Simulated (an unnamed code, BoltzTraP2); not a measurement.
## InP: gap and masses at several levels of theory

Which level of theory is worth its cost for the band edges of InP?

Program: the unnamed code. Level of theory: DFT LDA, scalar-relativistic, plane waves, PAW, in the first sound run; inputs show where later runs differ. Results are calculated unless marked as measured.

The database entry behind the starting cell differs from later determinations by our own check (0.1 to 0.3 % short, probably kX units), so it need not match the best structure at ambient conditions.

## (1) Starting point

The structure is cubic, space group F-43m (No. 216). The conventional cell has a = 5.861 Å, b = 5.861 Å, c = 5.861 Å, α = 90.00°, β = 90.00°, γ = 90.00°. Nearest to In lie 4 P at 2.54 Å. Nearest to P lie 4 In at 2.54 Å. Farther neighbours are not listed.

## (2) Run at the given cell

The cell keeps its given size, so that the results do not carry the functional's error in volume. Symmetry or small forces leave the ions in place.

File input.yaml:

```yaml
crystal:
  lattice:
    - [0.0, 2.9305, 2.9305]
    - [2.9305, 0.0, 2.9305]
    - [2.9305, 2.9305, 0.0]
  atoms:
    - { symbol: In, position: [0.0, 0.0, 0.0] }
    - { symbol: P, position: [0.75, 0.75, 0.75] }
kpoints:
  mp_grid: { grid: [10, 10, 10] }
hamiltonian:
  xc: lda
scf:
  occupations: { method: gaussian, width: 0.02 }
output:
  forces: true
  stress: true
  eigenvalues: true
  populations: true
  write_density: true
  write_potential: true
  elf: true
  volumetric_format: npy
```

The run is started by

```sh
dft run input.yaml --threads 4 --pin off --max-ram 9216MiB --backend cpu --events-out ev --progress --plain --runs-dir out
```

Numbers of over 12 decimals in the logs are rounded to 6 here.

Log:

```text
Engine: dft, x86_64-unknown-linux-gnu
Pseudopotentials: kind: paw
Pseudopotential: In, paw, valence charge 13, recommended cutoff 420 eV (normal), In.paw
Pseudopotential: P, paw, valence charge 5, recommended cutoff 420 eV (normal), P.paw
Functional definition: SPW92
  exchange = slater_x
  correlation = pw_c
Crystal: 2 atoms, lattice volume = 50.333 Å³
Basis set: ecut = 420 eV, 941 PW (Γ)
[...]
k-point 1: bands = [... 5 lower, -4.7006, 5.5095, 6.6135, 6.6135, 8.0718, 10.7593, 10.8897, 10.8897]
  k-point 2: bands = [... 5 lower, -4.3673, 3.9675, 6.3253, 6.3253, 8.3924, 11.2690, 11.2690, 11.3740]
  k-point 46: bands = [... 5 lower, -2.3188, 0.9987, 3.7933, 3.8170, 10.4038, 10.6556, 12.7376, 13.1745]
--- Löwdin populations: 2 sites ---
  site symbol       q [e]
     0     In     12.7527
     1      P      5.2041
  spilling = 0.002397 (of n_electrons = 18.000000)
[key lines of the parts left out:]
SCF converged after 6 iterations
Free energy (F): -6183.549331 eV
Fermi energy:    6.982905 eV
P = ⅓ Tr σ = -1.1982 GPa (-11.982 kbar)
```

Elapsed: 9.7 s, on 4 threads of Intel Xeon Platinum 8259CL at 2.50GHz (Skylake/Cascade Lake), shared host; peak memory 0.42 GiB; 8.6 s of CPU time.

Numbers from this step:

```
free energy                         : -6183.5493 eV
pressure                            : -1.198 GPa
energy per atom                     : -3091.7747 eV
volume per atom                     : 25.17 Å³
VBM k                               : 0, 0, 0
CBM k                               : 0, 0, 0
gap on the ground-state mesh        : 0.4823 eV
direct gap on the ground-state mesh : 0.4823 eV
```

At this level the gap is 0.48 eV on the k-mesh of the self-consistent run, which can miss the band edges.

## (3) Curvature at the band edges

Central differences along 13 directions give the curvature at each extremum. Two step lengths are used, which the caption names.

input.yaml, the sections that differ from step 2:

```yaml
scf:
  occupations: { method: gaussian, width: 0.01 }
  n_extra_bands: 8
output:
  eigenvalues: true
  eigenstates:
    kpoints:
      - [0.0, 0.0, 0.0]
      - [0.0, 0.003731228, 0.003731228]
      - [0.003731228, 0.0, 0.003731228]
      - [0.003731228, 0.003731228, 0.0]
      - [0.002638377, 0.002638377, 0.005276754]
      - [-0.002638377, 0.002638377, 0.0]
      - [0.002638377, 0.005276754, 0.002638377]
      - [-0.002638377, 0.0, 0.002638377]
      [... 151 more points cut here ...]
checkpoint:
  read: start.run
  write: ck
  compress: false
  write_wavefunctions: false
  write_every: 100000
# crystal, kpoints, hamiltonian: as in step 2
```

Log:

```text
[...]
Crystal: 2 atoms, lattice volume = 50.333 Å³
Basis set: ecut = 420 eV, 941 PW (Γ)
Bands: 17, of which v1, the nominal top of the filled ones, is band 9 counted from 1 (8 counted from 0)
Symmetry: 24 space group operations
[...]
k-points: 47 of 1000 (time reversal used)
[...]
--- Band table (eV; the first three rows and the last of 47) ---
  k-point 0: bands = [... 5 lower, -4.8165, 6.7414, 6.7414, 6.7414, 7.2236, 10.7000, 10.7000, 10.7000, ... 4 higher]
  k-point 1: bands = [... 5 lower, -4.7006, 5.5095, 6.6136, 6.6136, 8.0718, 10.7593, 10.8897, 10.8897, ... 4 higher]
  k-point 2: bands = [... 5 lower, -4.3672, 3.9675, 6.3253, 6.3253, 8.3924, 11.2691, 11.2691, 11.3740, ... 4 higher]
  k-point 46: bands = [... 5 lower, -2.3188, 0.9988, 3.7933, 3.8171, 10.4038, 10.6557, 12.7376, 13.1745, ... 4 higher]
[key lines of the parts left out:]
SCF converged after 3 iterations
Free energy (F): -6183.549331 eV
Fermi energy:    6.982608 eV
```

Run time: 2.9 s. Hardware: 4 threads; peak memory 0.42 GiB.

This step gave:

```yaml
gap: 0.4823 eV
least_direct_gap_at_the_extrema: 0.4823 eV
```

Principal masses from central differences at 0.008 and 0.03 1/Å; none where several bands meet, where no mass tensor could be fitted or where the gap at the point is too small for a parabola. Band extrema:

```csv
band,point,k1,k2,k3,valleys in the zone,degeneracy,E - E_VBM (eV),direct gap there (eV),m1 (m_e),m2 (m_e),m3 (m_e),DOS mass of one valley (m_e),conductivity mass (m_e),non-parabolicity (1/eV)
conduction,Γ,0,0,0,1,1,0.4823,0.4823,0.0389,0.0389,0.0389,0.0389,0.0389,2
conduction,L,0,0,-0.5,4,1,1.308,2.298,0.132,0.132,2.15,0.335,0.192,-
valence,Γ,0,0,0,1,3,0,0.4823,-,-,-,-,-,-
```

The refined gap is 0.482 eV, within a few meV of the value on the ground-state mesh. The valence top is threefold here, which spin–orbit coupling would split.

## (4) Ground state, PBE with spin–orbit coupling

This step: DFT PBE, spin-orbit coupling, plane waves, PAW (unnamed code).

input.yaml, the sections that differ from step 3:

```yaml
hamiltonian:
  xc: pbe
  pseudopotentials: { kind: paw_fr }
scf:
  occupations: { method: gaussian, width: 0.01 }
output:
  forces: true
  stress: true
  eigenvalues: true
  populations: true
  write_density: true
  write_potential: true
  elf: true
  volumetric_format: npy
magnetization:
  noncollinear: true
  spin_orbit: true
# crystal, kpoints: as in step 3
# checkpoint: removed
```

Log:

```text
[...]
non-collinear run that drives no moment, with spin-orbit: no starting moment large enough to seed its density (crystal.atoms[].spin), no starting occupations that ask for one, no magnetisation constraint and no magnetic field, so the semilocal B_xc is pinned to zero
Crystal: 2 atoms, lattice volume = 50.333 Å³
[...]
k-point 2: bands = [... 14 lower, 6.5399, 6.5399, 6.6226, 6.6365, 8.8287, 8.8287, 11.4563, 11.4563, ... 4 higher]
  k-point 46: bands = [... 14 lower, 4.0089, 4.0965, 4.1482, 4.1937, 10.7585, 10.8058, 11.0241, 11.0431, ... 4 higher]
--- Löwdin populations: 2 sites ---
  site symbol       q [e]
     0     In     12.6974
     1      P      5.2584
  spilling = 0.002450 (of n_electrons = 18.000000)
[key lines of the parts left out:]
SCF converged after 7 iterations
Magnetization: |M| = 0.0000 μB,  M = (+0.0000, +0.0000, +0.0000) μB
Free energy (F): -6355.909052 eV
Fermi energy:    7.367932 eV
P = ⅓ Tr σ = 3.2676 GPa (32.676 kbar)
```

Wall time 7.4 s (4 threads); peak memory 0.6 GiB.

This step gave:

- free energy: -6355.9091 eV
- pressure: 3.268 GPa
- energy per atom: -3177.9545 eV
- gap on the ground-state mesh: 0.6877 eV
- direct gap on the ground-state mesh: 0.6877 eV

Between step 2 and this run (PBE spin-orbit and smearing width 0.01 eV) the value for the gap on the ground-state mesh moves from 0.482 eV to 0.688 eV.

## (5) Curvature at the band edges, PBE with spin–orbit coupling

input.yaml, the sections that differ from step 4:

```yaml
scf:
  occupations: { method: gaussian, width: 0.01 }
  n_extra_bands: 16
output:
  eigenvalues: true
  eigenstates:
    kpoints:
      - [0.0, 0.0, 0.0]
      - [0.0, 0.003731228, 0.003731228]
      - [0.003731228, 0.0, 0.003731228]
      - [0.003731228, 0.003731228, 0.0]
      - [0.002638377, 0.002638377, 0.005276754]
      - [-0.002638377, 0.002638377, 0.0]
      - [0.002638377, 0.005276754, 0.002638377]
      - [-0.002638377, 0.0, 0.002638377]
      [... 151 more points cut here ...]
checkpoint:
  read: start.run
  write: ck
  compress: false
  write_wavefunctions: false
  write_every: 100000
# crystal, kpoints, hamiltonian, magnetization: as in step 4
```

Log:

```text
[...]
k-point 0: bands = [... 14 lower, 7.0240, 7.0240, 7.0240, 7.0240, 7.7118, 7.7118, 10.7730, 10.7730, ... 12 higher]
  k-point 1: bands = [... 14 lower, 6.8305, 6.8305, 6.8991, 6.9086, 8.4954, 8.4954, 10.9473, 10.9473, ... 12 higher]
  k-point 2: bands = [... 14 lower, 6.5399, 6.5399, 6.6226, 6.6365, 8.8287, 8.8287, 11.4563, 11.4563, ... 12 higher]
  k-point 46: bands = [... 14 lower, 4.0089, 4.0965, 4.1482, 4.1937, 10.7586, 10.8058, 11.0241, 11.0431, ... 12 higher]
[key lines of the parts left out:]
SCF converged after 3 iterations
Magnetization: |M| = 0.0000 μB,  M = (+0.0000, +0.0000, +0.0000) μB
Free energy (F): -6355.909050 eV
Fermi energy:    7.367957 eV
```

It took 19 s on 4 threads; peak memory 0.61 GiB.

Numbers from this step:

| Property | Result |
| --- | --- |
| gap | 0.6877 eV |
| valence splittings | 0.099 eV below the top, at the valence-band maximum |
| split-off energy at Γ | 0.099 eV |
| least direct gap at the extrema | 0.6877 eV |

Principal masses from central differences at 0.008 and 0.03 1/Å; none where several bands meet, where no mass tensor could be fitted or where the gap at the point is too small for a parabola. Band extrema:

```csv
band,point,k1,k2,k3,valleys in the zone,degeneracy,E - E_VBM (eV),direct gap there (eV),m1 (m_e),m2 (m_e),m3 (m_e),DOS mass of one valley (m_e),conductivity mass (m_e),non-parabolicity (1/eV)
conduction,Γ,0,0,0,1,2,0.6877,0.6877,0.0568,0.0568,0.0568,0.0568,0.0568,1.4
conduction,L,0,0,-0.5,4,2,1.474,2.423,0.142,0.142,2.18,0.352,0.206,-
valence,Γ,0,0,0,1,4,0,0.6877,-,-,-,-,-,-
```

The gap goes from 0.48 eV at the first level to 0.69 eV.

## (6) Self-consistent run, BLYP

This step: DFT BLYP, scalar-relativistic, plane waves, PAW (unnamed code).

input.yaml, the sections that differ from step 5:

```yaml
hamiltonian:
  xc: blyp
scf:
  occupations: { method: gaussian, width: 0.01 }
output:
  forces: true
  stress: true
  eigenvalues: true
  populations: true
# crystal, kpoints: as in step 5
# magnetization: removed
# checkpoint: removed
```

Log:

```text
[...]
Crystal: 2 atoms, lattice volume = 50.333 Å³
Basis set: ecut = 420 eV, 941 PW (Γ), exchange–correlation on 60×60×60 points (8 copies of the dense FFT grid, shifted against one another)
Bands: 13, of which v1, the nominal top of the filled ones, is band 9 counted from 1 (8 counted from 0)
Symmetry: 24 space group operations
[...]
k-points: 47 of 1000 (time reversal used)
[...]
k-point 1: bands = [... 5 lower, -4.0030, 6.2217, 7.2849, 7.2849, 8.8278, 11.5904, 11.6931, 11.6931]
  k-point 2: bands = [... 5 lower, -3.6762, 4.6967, 7.0054, 7.0054, 9.1825, 12.0669, 12.0669, 12.2219]
  k-point 46: bands = [... 5 lower, -1.6998, 1.7567, 4.5669, 4.5977, 11.3042, 11.4147, 13.5801, 14.0994]
--- Löwdin populations: 2 sites ---
  site symbol       q [e]
     0     In     12.6900
     1      P      5.2648
  spilling = 0.002509 (of n_electrons = 18.000000)
[key lines of the parts left out:]
SCF converged after 7 iterations
Free energy (F): -6374.018239 eV
Fermi energy:    7.707738 eV
P = ⅓ Tr σ = 6.7576 GPa (67.576 kbar)
```

Elapsed: 2.2 s, on 4 threads; peak memory 0.42 GiB; 6.6 s of CPU time.

Numbers from this step:

- free energy: -6374.0182 eV
- pressure: 6.758 GPa
- energy per atom: -3187.0091 eV
- gap on the ground-state mesh: 0.5998 eV
- direct gap on the ground-state mesh: 0.5998 eV

For the gap on the ground-state mesh, step 2 gave 0.482 eV; this run, with BLYP and smearing width 0.01 eV, gives 0.600 eV.

## (7) Curvature at the band edges, BLYP

Against step 3, at the same geometry, the functional changes.

input.yaml, the sections that differ from step 6:

```yaml
scf:
  occupations: { method: gaussian, width: 0.01 }
  n_extra_bands: 8
output:
  eigenvalues: true
  eigenstates:
    kpoints:
      - [0.0, 0.0, 0.0]
      - [0.0, 0.003731228, 0.003731228]
      - [0.003731228, 0.0, 0.003731228]
      - [0.003731228, 0.003731228, 0.0]
      - [0.002638377, 0.002638377, 0.005276754]
      - [-0.002638377, 0.002638377, 0.0]
      - [0.002638377, 0.005276754, 0.002638377]
      - [-0.002638377, 0.0, 0.002638377]
      [... 151 more points cut here ...]
checkpoint:
  read: start.run
  write: ck
  compress: false
  write_wavefunctions: false
  write_every: 100000
# crystal, kpoints, hamiltonian: as in step 6
```

Total energies of two functionals don't compare.

Log:

```text
[...]
Crystal: 2 atoms, lattice volume = 50.333 Å³
Basis set: ecut = 420 eV, 941 PW (Γ), exchange–correlation on 60×60×60 points (8 copies of the dense FFT grid, shifted against one another)
Bands: 17, of which v1, the nominal top of the filled ones, is band 9 counted from 1 (8 counted from 0)
Symmetry: 24 space group operations
[...]
k-points: 47 of 1000 (time reversal used)
[...]
--- Band table (eV; the first three rows and the last of 47) ---
  k-point 0: bands = [... 5 lower, -4.1168, 7.4078, 7.4078, 7.4078, 8.0075, 11.5088, 11.5088, 11.5088, ... 4 higher]
  k-point 1: bands = [... 5 lower, -4.0030, 6.2217, 7.2849, 7.2849, 8.8278, 11.5904, 11.6931, 11.6931, ... 4 higher]
  k-point 2: bands = [... 5 lower, -3.6761, 4.6967, 7.0055, 7.0055, 9.1825, 12.0669, 12.0669, 12.2219, ... 4 higher]
  k-point 46: bands = [... 5 lower, -1.6998, 1.7567, 4.5669, 4.5977, 11.3042, 11.4147, 13.5801, 14.0994, ... 4 higher]
[key lines of the parts left out:]
SCF converged after 3 iterations
Free energy (F): -6374.018239 eV
Fermi energy:    7.707751 eV
```

It took 4.6 s on 4 threads; peak memory 0.42 GiB.

This step gave:

* gap: 0.5998 eV
* least direct gap at the extrema: 0.5998 eV

Principal masses from central differences at 0.008 and 0.03 1/Å; none where several bands meet, where no mass tensor could be fitted or where the gap at the point is too small for a parabola. Band extrema:

```csv
band,point,k1,k2,k3,valleys in the zone,degeneracy,E - E_VBM (eV),direct gap there (eV),m1 (m_e),m2 (m_e),m3 (m_e),DOS mass of one valley (m_e),conductivity mass (m_e),non-parabolicity (1/eV)
conduction,Γ,0,0,0,1,1,0.5998,0.5998,0.048,0.048,0.048,0.048,0.048,1.6
conduction,L,0,0,-0.5,4,1,1.47,2.436,0.142,0.142,2.23,0.355,0.206,-
valence,Γ,0,0,0,1,3,0,0.5998,-,-,-,-,-,-
```

The gap goes from 0.48 eV at the first level to 0.60 eV.

## (8) Ground state, r2SCAN

The same cell under r2SCAN, with the cutoff that its files recommend.

This step: DFT r2SCAN, scalar-relativistic, plane waves, PAW (unnamed code).

input.yaml, the sections that differ from step 7:

```yaml
hamiltonian:
  xc: r2scan
scf:
  occupations: { method: gaussian, width: 0.01 }
output:
  forces: true
  stress: true
  eigenvalues: true
  populations: true
# crystal, kpoints: as in step 7
# checkpoint: removed
```

Log:

```text
[...]
Crystal: 2 atoms, lattice volume = 50.333 Å³
Basis set: ecut = 500 eV, 1243 PW (Γ), exchange–correlation on 128×128×128 points (64 copies of the dense FFT grid, shifted against one another)
Bands: 13, of which v1, the nominal top of the filled ones, is band 9 counted from 1 (8 counted from 0)
Symmetry: 24 space group operations
[...]
k-point 1: bands = [... 5 lower, -5.0607, 5.7133, 6.6896, 6.6896, 8.7022, 11.3210, 11.4387, 11.4387]
  k-point 2: bands = [... 5 lower, -4.7136, 4.1134, 6.3984, 6.3984, 9.0376, 11.8259, 11.8259, 12.0008]
  k-point 46: bands = [... 5 lower, -2.6285, 1.0871, 3.8148, 3.8645, 10.8973, 11.2245, 13.4326, 13.8240]
--- Löwdin populations: 2 sites ---
  site symbol       q [e]
     0     In     12.6562
     1      P      5.2971
  spilling = 0.002595 (of n_electrons = 18.000000)
[key lines of the parts left out:]
SCF converged after 6 iterations
Free energy (F): -6371.733182 eV
Fermi energy:    7.399765 eV
P = ⅓ Tr σ = 1.6875 GPa (16.875 kbar)
```

It took 4.2 s on 4 threads; peak memory 0.56 GiB.

This step gave:

```
free energy                         : -6371.7332 eV
pressure                            : 1.688 GPa
energy per atom                     : -3185.8666 eV
gap on the ground-state mesh        : 1.165 eV
direct gap on the ground-state mesh : 1.165 eV
```

Against step 6 (now r2SCAN and cutoff 500 eV), the gap on the ground-state mesh goes from 0.600 to 1.16 eV and the pressure goes from 6.76 GPa to 1.69 GPa.

## (9) Curvature at the band edges, r2SCAN

input.yaml, the sections that differ from step 8:

```yaml
scf:
  occupations: { method: gaussian, width: 0.01 }
  n_extra_bands: 8
output:
  eigenvalues: true
  eigenstates:
    kpoints:
      - [0.0, 0.0, 0.0]
      - [0.0, 0.003731228, 0.003731228]
      - [0.003731228, 0.0, 0.003731228]
      - [0.003731228, 0.003731228, 0.0]
      - [0.002638377, 0.002638377, 0.005276754]
      - [-0.002638377, 0.002638377, 0.0]
      - [0.002638377, 0.005276754, 0.002638377]
      - [-0.002638377, 0.0, 0.002638377]
      [... 204 more points cut here ...]
checkpoint:
  read: start.run
  write: ck
  compress: false
  write_wavefunctions: false
  write_every: 100000
# crystal, kpoints, hamiltonian: as in step 8
```

Log:

```text
[...]
Crystal: 2 atoms, lattice volume = 50.333 Å³
Basis set: ecut = 500 eV, 1243 PW (Γ), exchange–correlation on 128×128×128 points (64 copies of the dense FFT grid, shifted against one another)
Bands: 17, of which v1, the nominal top of the filled ones, is band 9 counted from 1 (8 counted from 0)
Symmetry: 24 space group operations
[...]
k-points: 47 of 1000 (time reversal used)
[...]
--- Band table (eV; the first three rows and the last of 47) ---
  k-point 0: bands = [... 5 lower, -5.1818, 6.8173, 6.8173, 6.8173, 7.9823, 11.2445, 11.2445, 11.2445, ... 4 higher]
  k-point 1: bands = [... 5 lower, -5.0607, 5.7134, 6.6896, 6.6896, 8.7022, 11.3210, 11.4387, 11.4387, ... 4 higher]
  k-point 2: bands = [... 5 lower, -4.7136, 4.1134, 6.3985, 6.3985, 9.0376, 11.8259, 11.8259, 12.0008, ... 4 higher]
  k-point 46: bands = [... 5 lower, -2.6285, 1.0871, 3.8148, 3.8645, 10.8973, 11.2246, 13.4326, 13.8240, ... 4 higher]
[key lines of the parts left out:]
SCF converged after 3 iterations
Free energy (F): -6371.733182 eV
Fermi energy:    7.399800 eV
```

Elapsed: 12 s, on 4 threads; peak memory 0.53 GiB; 44 s of CPU time.

Numbers from this step:

```yaml
gap: 1.165 eV
least_direct_gap_at_the_extrema: 1.165 eV
```

Principal masses from central differences at 0.008 and 0.03 1/Å; none where several bands meet, where no mass tensor could be fitted or where the gap at the point is too small for a parabola. Band extrema:

```csv
band,point,k1,k2,k3,valleys in the zone,degeneracy,E - E_VBM (eV),direct gap there (eV),m1 (m_e),m2 (m_e),m3 (m_e),DOS mass of one valley (m_e),conductivity mass (m_e),non-parabolicity (1/eV)
conduction,Γ,0,0,0,1,1,1.165,1.165,0.0815,0.0815,0.0815,0.0815,0.0815,0.97
conduction,L,0,0,-0.5,4,1,1.86,2.868,0.146,0.146,2.06,0.352,0.211,-
conduction,X,0,-0.5,-0.5,3,1,2.006,4.417,0.256,0.256,2.15,0.52,0.362,-
valence,Γ,0,0,0,1,3,0,1.165,-,-,-,-,-,-
```

The gap goes from 0.48 eV at the first level to 1.17 eV.

(Continued in part 2 of 2.)

[Launcher and loader lines and one remark on files are left out of these logs.]

[Logs are printed without paths, hosts, clocks, repeated set-up lines and the standing remarks that a program may print on its own settings, such as how far it seeks lower states.]

[Hosts, paths, dates, database ids (printed as entryN), source tags and the programs' standing remarks are cut or masked in the printed files.]
